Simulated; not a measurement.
# The hydrogen interstitial H_i (bond centre, by F) in KF (Fm-3m) at charge +1, part 2 of 2

How does the lattice of KF (Fm-3m) respond to H_i (bond centre, by F) at charge +1, and which states lie at the filling edge? The model is a cell of 54 host atoms with 1 H put in.

Plane-wave PAW DFT, PBEsol and HSE06; relaxation and single points of a defect supercell at fixed charge in a uniform background.

So far. Step 2 (Geometry, PBEsol): Among the atoms that came to bonding distance: F12–H55 1.15 Å (from 2.97).

### Step 3. Relaxation, HSE06

Level of this step: plane-wave PAW DFT, HSE06; relaxation of all atoms of a supercell at fixed charge in a uniform background; PAW set soft_1.

A change of functional changes the forces, most of all where a carrier localises, so the structure is relaxed again under HSE06.

The sampling is now the zone centre alone.

Contents of qp1.hrelax/input.yaml:

```yaml
crystal:
  checkpoint: "../qp1.relax.run"
  host: checkpoint
total_charge: 1
basis:
  ecutwfc: 420
  xc_grid: 2
hamiltonian:
  xc: hse06
  pseudopotentials: { kind: paw, paw: { folder: soft_1 } }
kpoints:
  mp_grid: { grid: [1, 1, 1] }
scf:
  occupations: { method: fixed }
  max_iter: 100
output:
  forces: true
  charged_corrections:
    epsilon: 2.02
    static_epsilon: 6.21
    defect_position: [0.416667, 0.583333, 0.583333]
relax:
  f_tol: 0.03
  max_steps: 40
  escape_saddle: false
checkpoint:
  read: "../qp1.relax.run"
  write: "../qp1.hrelax.run"
  compress: false
  write_wavefunctions: true
  write_every: 100000
```

Started as:

```sh
$ dft run input.yaml --threads 4 --pin off --max-ram 14131MiB --backend cpu --events-out ev --progress --plain --runs-dir out
```

Numbers of over 12 decimals in the logs are rounded to 6 here.

What it wrote:

```text
[...]
Warning: checkpoint.read: hamiltonian.xc differs: saved pbesol, current hse06; the SCF iterates under this deck's functional from the saved state
crystal.checkpoint: the structure is that of <dir>, a `relax` run, at its step 15: its result, under pbesol at a charge of 1 e; 55 atoms read, 0 with a starting moment; this deck's functional is hse06; crystal.structure_sha256 for this input is
exact exchange: scf.exx.singularity resolves to wigner_seitz, which cuts the screened interaction at the faces of the exchange supercell's Wigner-Seitz cell, so that each pair interacts once, at the shortest of its separations (the periodic images that this [...]
[...]
davidson cushion auto → on  (no smearing: the cushion is to keep the highest requested band from converging to the state above it; pin scf.eigensolver.cushion to override)
Crystal: 55 atoms, lattice volume = 1009.949 Å³
Basis set: ecut = 420 eV, 19795 PW (Γ), exchange–correlation on 160×160×160 points (8 copies of the dense FFT grid, shifted against one another)
Bands: 271, of which v1, the nominal top of the filled ones, is band 216 counted from 1 (215 counted from 0)
Symmetry: 1 space group operations
[...]
k-points: 1
[...]
SCF iter   7: F=-63437.269550 eV  HF=-63437.269549 eV  |F-HF|=1.03e-7  |Δ(HF+E_count)|=   5.04e-7  Δρ=3.95e-6  dr2=4.51e-8  ethr=4.83e-11  ⟨swp⟩=6.0  Hψ=1032  notcnv=0
SCF 1 converged in 7 iterations: F = -63437.269550 eV  dr2 = 4.51e-8
[...]
Exchange kernel: α = 0.2500, screened, ω = 0.2079 Å⁻¹, Wigner–Seitz truncation, v(0) = 920.7640 eV·Å³, q-mesh 1×1×1, nearest image of the exchange supercell L = 11.26 Å, pair-density grid 45×45×45, without the augmentation charges, whose exchange is taken in [...]
Frozen-core exchange: fock
[...]
SCF iter   1: F=—  HF=-63456.250386 eV  |F-HF|=—  |Δ(HF+E_count)|=         —  Δρ=7.33e-3  dr2=6.85e-1  ethr=7.32e-5  ⟨swp⟩=5.0  Hψ=1492  notcnv=0
eigensolver tolerance schedule calibrated: the retry pair's looser diagonalisation under-reported the residual by θ = 0.49 (0.16/decade); [...]
SCF iter   2: F=—  HF=-63456.070309 eV  |F-HF|=—  |Δ(HF+E_count)|=   1.80e-1  Δρ=5.64e-3  dr2=1.13e-1  ethr=5.85e-5  ⟨swp⟩=4.0  Hψ=856  notcnv=0
[...]
SCF iter   7: F=-63456.122443 eV  HF=-63456.122449 eV  |F-HF|=5.90e-6  |Δ(HF+E_count)|=   7.44e-4  Δρ=3.97e-5  dr2=1.92e-5  ethr=3.89e-9  ⟨swp⟩=5.0  Hψ=1094  notcnv=0
SCF 2 stopped early in 7 iterations: F = -63456.122443 eV  dr2 = 1.92e-5
  Residual-converged pass: ⟨swp⟩=3.0  Hψ=660  notcnv=0  max |occ|·‖R‖ = 5.8e-6 eV (tolerance 6.7e-6 eV)  dr2=1.92e-5  dr2_onsite=1.03e-6  max |Δocc| = 0.0e0
hybrid outer 1: dexx = +1.033e-1 eV, tail = 1.79e-4 eV
SCF iter   1: F=—  HF=-63456.123839 eV  |F-HF|=—  |Δ(HF+E_count)|=         —  Δρ=8.94e-5  dr2=5.40e-5  ethr=2.07e-7  ⟨swp⟩=4.0  Hψ=694  notcnv=0
[...]
SCF iter   4: F=-63456.123824 eV  HF=-63456.123824 eV  |F-HF|=2.77e-8  |Δ(HF+E_count)|=   1.71e-8  Δρ=2.24e-6  dr2=3.03e-8  ethr=2.47e-11  ⟨swp⟩=4.0  Hψ=767  notcnv=0
SCF 3 converged in 4 iterations: F = -63456.123824 eV  dr2 = 3.03e-8
[...]
hybrid outer 2: dexx = +2.195e-6 eV, tail = 1.16e-7 eV, Δε = 2.24e-3 eV (about 6.16e-5 eV left of the loop's levels), ΔF = 2.45e-3 eV/Å (tail 2.48e-4)
relax step   1: F+E_penalty+E_count = -63456.12382513 eV  Δ(F+E_penalty+E_count) = +0.000e0 eV  max|allowed force component| = 2.552e-1 eV/Å  Δτ_max = 0.0000 Å  (18 SCF iters, accepted)
[...]
relax step   2: F+E_penalty+E_count = -63456.12785527 eV  Δ(F+E_penalty+E_count) = -4.030e-3 eV  max|allowed force component| = 9.712e-2 eV/Å  Δτ_max = 0.0421 Å  (12 SCF iters, dr2 threshold 4.07e-6 eV, accepted)
[...]
relax step   3: F+E_penalty+E_count = -63456.13081774 eV  Δ(F+E_penalty+E_count) = -2.962e-3 eV  max|allowed force component| = 2.347e-2 eV/Å  Δτ_max = 0.0163 Å  (13 SCF iters, accepted)
hybrid SCF converged: 3 outer / 13 inner (+0 warm-up), last move |dexx| = 2.41e-9 eV, tail = 2.99e-9 eV
Stability not checked: this state was not tested for a lower state beside it, because the functional holds exact exchange (a hybrid, or Hartree-Fock), whose exchange loop this test does not read (fock_operator; see scf.lower_state_search)
Free energy (F): -63456.130818 eV
[...]
Internal energy: -63456.130818 eV  (E = F + TS)
E sigma→0 (E₀):  -63456.130818 eV
Fermi energy:    0.114130 eV
[...]
--- Forces (eV/Å), atoms counted from 1 ---
  atom   1  K     -0.00211309    -0.00006028     0.00245590
  atom   2  F      0.00008652     0.00021375    -0.00364807
  [... 9 atoms left out ...]
  atom  12  F      0.01793198    -0.00025941    -0.01758390
  [... 3 atoms left out ...]
  atom  16  F      0.00573047    -0.01517928     0.00533406
  [... 11 atoms left out ...]
  atom  28  F     -0.01767322     0.00026361     0.01799921
  [... 1 atom left out ...]
  atom  30  F      0.00579095     0.01584181     0.00548091
  [... 2 atoms left out ...]
  atom  33  K      0.00227869     0.01083522    -0.00193217
  atom  34  F     -0.00090489     0.00009400     0.00833634
  atom  35  K     -0.02173438    -0.00014383    -0.01983479
  [... 11 atoms left out ...]
  atom  47  K      0.00257940    -0.01067632    -0.00243681
  [... 3 atoms left out ...]
  atom  51  K      0.00185328    -0.00007557    -0.00247783
  [... 3 atoms left out ...]
  atom  55  H     -0.00103518     0.00009626    -0.00306574
  max |Σ_I F_I| component: 2.07e-4 eV/Å
--- Charged-cell corrections in eV (Makov–Payne, q = +1.000 e, ε = 6.210) ---
[...]
E_corr1          = +0.333762  (monopole, q²α_M/2εL)
[...]
--- Band table (eV) ---
[...]
guard bands above this table: 25 of the run's 271 bands. The solve was not asked for them (output.publish_guard_bands: true or output.eigenvalues: true publishes all)
--- Relaxed structure (3 steps of the walk, 3 accepted, 0 SCFs on fresh bases) ---
  F+E_penalty+E_count = -63456.13081774 eV   max|allowed force component| = 2.347e-2 eV/Å
  atoms:
    - { symbol: K, position: [-0.005840, 0.002677, 0.004901] }
    - { symbol: F, position: [0.169306, 0.175755, 0.157631] }
    [... 9 atoms left out ...]
    - { symbol: F, position: [0.233910, 0.502697, 0.765168] }
    [... 3 atoms left out ...]
    - { symbol: F, position: [0.171052, 0.839066, 0.500484] }
    [... 11 atoms left out ...]
    - { symbol: F, position: [0.436201, 0.502723, 0.562834] }
    [... 1 atom left out ...]
    - { symbol: F, position: [0.498555, 0.511545, 0.827987] }
    [... 2 atoms left out ...]
    - { symbol: K, position: [0.326020, 0.671796, 0.334814] }
    - { symbol: F, position: [0.510833, 0.843217, 0.488229] }
    - { symbol: K, position: [0.334777, 0.713342, 0.664285] }
    [... 11 atoms left out ...]
    - { symbol: K, position: [0.664253, 0.333566, 0.673015] }
    [... 3 atoms left out ...]
    - { symbol: K, position: [0.670615, 0.673032, 0.328441] }
    [... 3 atoms left out ...]
    - { symbol: H, position: [0.335091, 0.502734, 0.663961] }
```

Run time: 4.5 min. Hardware: 4 threads of Arm Neoverse V2, shared host; peak memory 2.1 GiB; 17 min of CPU time.

Relaxation path:

```csv
step,energy less that of the first step (eV),largest force component (eV/Å)
1,0.0000,0.2552
2,-0.0040,0.0971
3,-0.0070,0.0235
```

The atoms that moved most (Å):

```csv
atom,dx,dy,dz,length
K7,0.002,0.000,0.027,0.027
K13,-0.026,0.000,-0.002,0.026
F28,0.019,0.000,-0.017,0.026
K51,-0.004,0.000,-0.020,0.021
K45,0.019,0.000,0.004,0.020
F38,0.009,0.000,0.014,0.017
F50,-0.013,0.000,-0.010,0.016
K39,-0.010,0.000,0.010,0.014
```

The largest force component ends at 0.0235 eV/Å, within the tolerance of 0.03 eV/Å. The energy fell by 0.01 eV.

Neighbours of H55 at the end:

```csv
atom,distance (Å)
F28,1.139
F12,1.140
K35,2.372
K29,2.373
K33,3.241
K47,3.241
K17,3.243
K25,3.243
F30,3.252
F10,3.252
F16,3.253
F24,3.253
```

### Step 4. Single point on the relaxed structure

The energy is taken again at one point at (¼, ¼, ¼), on the same structure. This run also reports how far each state near the gap is spread.

The sampling is now one point at (¼, ¼, ¼).

Contents of qp1.hybq/input.yaml:

```yaml
crystal:
  checkpoint: "../qp1.hrelax.run"
  host: checkpoint
total_charge: 1
basis:
  ecutwfc: 420
  xc_grid: 2
hamiltonian:
  xc: hse06
  pseudopotentials: { kind: paw, paw: { folder: soft_1 } }
kpoints:
  mp_grid: { grid: [1, 1, 1], shift: [0.25, 0.25, 0.25] }
scf:
  occupations: { method: fixed }
  max_iter: 100
output:
  forces: true
  charged_corrections:
    epsilon: 2.02
    static_epsilon: 6.21
    defect_position: [0.416667, 0.583333, 0.583333]
  eigenvalues: true
  eigenstates: { localisation: true }
  populations: true
checkpoint:
  read: "../qp1.hrelax.run"
  write: "../qp1.hybq.run"
  compress: false
  write_wavefunctions: false
  write_every: 100000
```

What it wrote:

```text
[...]
Warning: kpoints.mp_grid.shift: disabling space-group detection — at a shift other than 0 and half a step a hybrid functional's run that is held to the crystal's symmetry can end above its lowest state, and by default nothing tells of it, so the full k-mesh [...]
[...]
Crystal: 55 atoms, lattice volume = 1009.949 Å³
Basis set: ecut = 420 eV, 19795 PW (Γ), exchange–correlation on 160×160×160 points (8 copies of the dense FFT grid, shifted against one another)
Bands: 271, of which v1, the nominal top of the filled ones, is band 216 counted from 1 (215 counted from 0)
Symmetry: 1 space group operations
k-points: 1
[...]
Stability of the state it starts from, as read at its close in the unpolarized treatment: not read, because the functional holds exact exchange (a hybrid, or Hartree-Fock), whose exchange loop this test does not read (fock_operator)
[...]
[... 3 atoms left out ...]
  atom  51  K      0.00185301    -0.00013859    -0.00268523
  [... 3 atoms left out ...]
  atom  55  H     -0.00102575     0.00009633    -0.00307547
  max |Σ_I F_I| component: 5.37e-5 eV/Å
--- Charged-cell corrections in eV (Makov–Payne, q = +1.000 e, ε = 2.020 of the electrons, 6.210 with the ions) ---
[...]
E_corr1          = +1.026070  (monopole, q²α_M/2εL)
  F Makov-Payne    = n/a  (the rows are of the electrons' constant alone; dft place-levels tells what screens the charge)
[...]
--- Band table (eV) ---
[...]
--- Löwdin populations: 55 sites ---
  site symbol       q [e]
     0      K      8.1255
     1      F      7.8030
  [... 9 atoms left out ...]
    11      F      7.6049
  [... 3 atoms left out ...]
    15      F      7.8027
  [... 11 atoms left out ...]
    27      F      7.6045
  [... 1 atom left out ...]
    29      F      7.8026
  [... 2 atoms left out ...]
    32      K      8.1238
    33      F      7.8038
    34      K      8.1159
  [... 11 atoms left out ...]
    46      K      8.1238
  [... 3 atoms left out ...]
    50      K      8.1190
  [... 3 atoms left out ...]
    54      H      0.5652
  spilling = 0.004223 (of n_electrons = 432.000000)
[key lines of the parts left out:]
Free energy (F): -63456.138499 eV
Fermi energy:    0.091502 eV
```

It took 4.5 min on 4 threads; peak memory 2.6 GiB.

In the SCF lines HF is the Harris–Foulkes energy and dr2 the Hartree energy of the density residual, in eV; the loop may stop once dr2 is under the threshold and the program's other checks hold. Hψ counts applications of the Hamiltonian.

Under HSE06 at one point at (¼, ¼, ¼) the largest force component on this structure is 0.02 eV/Å.

From eigenstates.tsv, first k-point; energies on the run's zero. The participation number counts the atoms that a state is spread over, of 55; bands count from 0.

```csv
spin,band,energy (eV),occupation,participation,largest share on,share
both,210,0.031,2.00,15.8,F36,0.13
both,211,0.043,2.00,9.6,F36,0.20
both,212,0.054,2.00,19.4,F36,0.08
both,213,0.073,2.00,17.7,F20,0.08
both,214,0.073,2.00,19.0,F36,0.10
both,215,0.091,2.00,17.6,F52,0.08
both,216,8.391,0.00,47.3,F12,0.04
both,217,9.694,0.00,44.7,F12,0.04
both,218,9.870,0.00,18.6,F28,0.10
both,219,10.353,0.00,41.9,K5,0.04
both,220,10.537,0.00,49.3,K29,0.03
```

Under HSE06 at one point at (¼, ¼, ¼), the highest filled state is spread over 18 of 55 atoms, and the lowest empty one, 8.30 eV above it, is spread over 47 of 55 atoms.

Valence electrons by atom (Löwdin), nearest atoms first, with the excess over far atoms of the same element, which can also hold differences between inequivalent host sites (the log counts sites from 0):

```csv
atom,distance from the centre (Å),electrons,excess
F28,0.94,7.604,-0.199
H55,1.29,0.565,-
K35,1.72,8.116,-0.009
F12,2.25,7.605,-0.198
F30,2.94,7.803,0.000
F16,2.96,7.803,0.000
K47,2.97,8.124,-0.001
K33,2.99,8.124,-0.001
```

From the caveats of place-levels on the HSE06 run of this state at one point at (¼, ¼, ¼), each cut to its opening words:

- charge +1: how wide its charge is, is not read beside other atoms or cores, and a band state would take no correction
- charge +1: its alignment with the host at atomic sites is doubtful: the cell is too small to show whether the defect's potential has decayed: take a larger one
- charge +1: the far atoms show a dipole or second moment of the defect's charge, for which the correction takes or leaves out 0.285 eV: further moments aren't read, and [...]

### Step 5. Results

```yaml
charge: +1
total_moment: none, the run has no spin polarisation
energy_gained_in_the_first_finished_relaxation_of_this_state_as_set_up: 4.63 eV, from the start as set up
largest_displacement_from_the_places_given_at_the_start_hse06: 1.32 Å, counted against the far atoms
neighbours_of_h55_hse06: F 1.14, F 1.14, K 2.37, K 2.37, K 3.24, K 3.24, K 3.24, K 3.24, F 3.25, F 3.25, F 3.25, F 3.25 Å
correction_by_place_levels_image_charge_and_alignment_hse06: 0.36 eV
highest_filled_state_at_the_first_k_point: spread over 18 of 55 atoms
lowest_empty_state_at_the_first_k_point: 8.30 eV above it, spread over 47 of 55 atoms
```

**Reading.** At charge +1 the cell relaxes by 4.63 eV from its start (a figure that depends in part on that start) in its first finished relaxation; after the last one (HSE06) atoms stand up to 1.32 Å from the places given at the start; at the first k-point the highest filled state is spread over 18 of 55 atoms and the lowest empty one lies 8.30 eV above it. place-levels (HSE06) holds charge +1 at 0 μB, and puts (+1/0) at 6.53 eV (no change of the lowest state) above the valence top, with a gap of 8.29 eV. The energy fell by 4.632 eV from the randomly displaced start; against the sites as typed, H55 ends farthest off, by 1.29 Å, once the mean shift is taken out. H55 ends 1.28 Å from where it was put, so the defect's name tells the start alone. Under HSE06, from the first step to the last the energy fell by 0.007 eV, and the largest move was 0.027 Å (K7). Limits: one k-point off the zone centre stands for the whole zone.

[Logs are printed without paths, hosts, clocks, repeated set-up lines and the standing remarks that a program may print on its own settings, such as how far it seeks lower states.]

[Hosts, paths, dates, database ids (printed as entryN), source tags and the programs' standing remarks are cut or masked in the printed files.]

[A defect's name tells the site on which it was built; relaxed atoms can leave that site.]

[For some hosts the program warned that the k-mesh of the response run may be too coarse for force constants and the static dielectric constant; such warnings are not shown here.]
